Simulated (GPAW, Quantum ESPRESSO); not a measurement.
Two runs for the F K edge of atom 2 in KF (Carobbiite, Fm-3m). Run A: Quantum ESPRESSO XSpectra, PBE, full core hole (charged cell), 12-atom cell with 6.5 Å between holes, 4×4×4 k points, dipole transitions, Lorentzian half width 0.4 eV. Run B differs in one choice.

Energy from the lowest empty level; intensity scaled to a mean of 1 over the first 20 eV:

| E (eV) | A | B |
| --- | --- | --- |
| -2.0 | 0.04 | 0.04 |
| -1.5 | 0.05 | 0.04 |
| -1.0 | 0.06 | 0.05 |
| -0.5 | 0.08 | 0.07 |
| 0.0 | 0.12 | 0.10 |
| 0.5 | 0.18 | 0.16 |
| 1.0 | 0.29 | 0.26 |
| 1.5 | 0.51 | 0.49 |
| 2.0 | 1.08 | 1.16 |
| 2.5 | 2.22 | 2.33 |
| 3.0 | 2.34 | 2.32 |
| 3.5 | 1.20 | 1.38 |
| 4.0 | 0.94 | 1.08 |
| 4.5 | 0.77 | 0.98 |
| 5.0 | 0.97 | 1.13 |
| 5.5 | 1.57 | 1.38 |
| 6.0 | 1.37 | 1.35 |
| 6.5 | 1.29 | 1.28 |
| 7.0 | 1.26 | 1.18 |
| 7.5 | 0.97 | 1.02 |
| 8.0 | 0.71 | 0.88 |
| 8.5 | 0.66 | 0.80 |
| 9.0 | 0.59 | 0.76 |
| 9.5 | 0.64 | 0.74 |
| 10.0 | 0.60 | 0.74 |
| 10.5 | 0.59 | 0.75 |
| 11.0 | 0.75 | 0.77 |
| 11.5 | 0.81 | 0.78 |
| 12.0 | 0.78 | 0.76 |
| 12.5 | 0.70 | 0.74 |
| 13.0 | 0.48 | 0.71 |
| 13.5 | 0.39 | 0.71 |
| 14.0 | 0.42 | 0.74 |
| 14.5 | 0.51 | 0.80 |
| 15.0 | 0.71 | 0.88 |
| 15.5 | 1.00 | 0.96 |
| 16.0 | 0.98 | 1.05 |
| 16.5 | 1.07 | 1.14 |
| 17.0 | 1.43 | 1.22 |
| 17.5 | 1.69 | 1.27 |
| 18.0 | 2.08 | 1.29 |
| 18.5 | 2.28 | 1.26 |
| 19.0 | 1.68 | 1.19 |
| 19.5 | 1.05 | 1.09 |
| 20.0 | 0.78 | 1.00 |
| 20.5 | 0.69 | 0.92 |
| 21.0 | 0.63 | 0.85 |
| 21.5 | 0.52 | 0.80 |
| 22.0 | 0.45 | 0.77 |
| 22.5 | 0.46 | 0.74 |
| 23.0 | 0.47 | 0.73 |
| 23.5 | 0.46 | 0.73 |
| 24.0 | 0.50 | 0.73 |
| 24.5 | 0.70 | 0.74 |
| 25.0 | 0.81 | 0.76 |
| 25.5 | 0.92 | 0.76 |
| 26.0 | 0.92 | 0.77 |
| 26.5 | 0.83 | 0.76 |
| 27.0 | 0.82 | 0.76 |
| 27.5 | 0.80 | 0.74 |
| 28.0 | 0.77 | 0.72 |
| 28.5 | 0.75 | 0.70 |
| 29.0 | 0.60 | 0.67 |
| 29.5 | 0.45 | 0.65 |
| 30.0 | 0.42 | 0.63 |
| 30.5 | 0.45 | 0.62 |
| 31.0 | 0.46 | 0.61 |
| 31.5 | 0.50 | 0.61 |
| 32.0 | 0.52 | 0.61 |

Question: What was changed?
a) the broadening
b) the k mesh of the spectrum
c) the k mesh of the field
d) the plane-wave cutoff

(a): run B changes the broadening from Lorentzian half width 0.4 eV to Lorentzian half width 0.3 eV up to 4 eV, rising linearly to 2.5 eV at 25 eV. The scaled spectrum changes by 25 % r.m.s. The highest intensity below 16 eV goes from 2.8 eV (2.63) to 2.7 eV (2.62). Other settings could leave a like mark; this is the one that was changed.

Measured cost of this study's runs, whether or not they are used above (PBE, KF, cutoff 57 Ry), on shared hosts:

| program | run | atoms | k-mesh | core hole | hardware | wall time |
| --- | --- | --- | --- | --- | --- | --- |
| Quantum ESPRESSO's pw.x | SCF | 2 | 9×9×9 | – | 4 MPI ranks of Arm Neoverse V2 | 4.8 s |
| Quantum ESPRESSO's pw.x | SCF | 12 | 4×3×4 | FCH | 4 MPI ranks of Arm Neoverse V2 | 59 s |
| Quantum ESPRESSO's xspectra.x | absorption spectrum | 12 | 4×4×4 | FCH | 4 MPI ranks of Arm Neoverse V2 | 2.9 min |
| Quantum ESPRESSO's xspectra.x | a stored spectrum broadened anew | 12 | 4×4×4 | FCH | 1 thread of Arm Neoverse V2 | 2.3 s |

Each time is that of one step. Some steps read the files of earlier runs, which need not all be listed here.

[Hosts, paths, dates, database ids (printed as entryN), source tags and the programs' standing remarks are cut or masked in the printed files.]

[Lists of maxima count a maximum above −3 eV only where it reaches 4 % of the highest in the window and stands out from its surroundings by 2 % of it (1.5 % where it reaches 55 %); shoulders and weaker maxima are passed over, and of the rest the first, up to two pre-edge ones and the few strongest are named.]

[This study's Quantum ESPRESSO runs used version 7.5.]
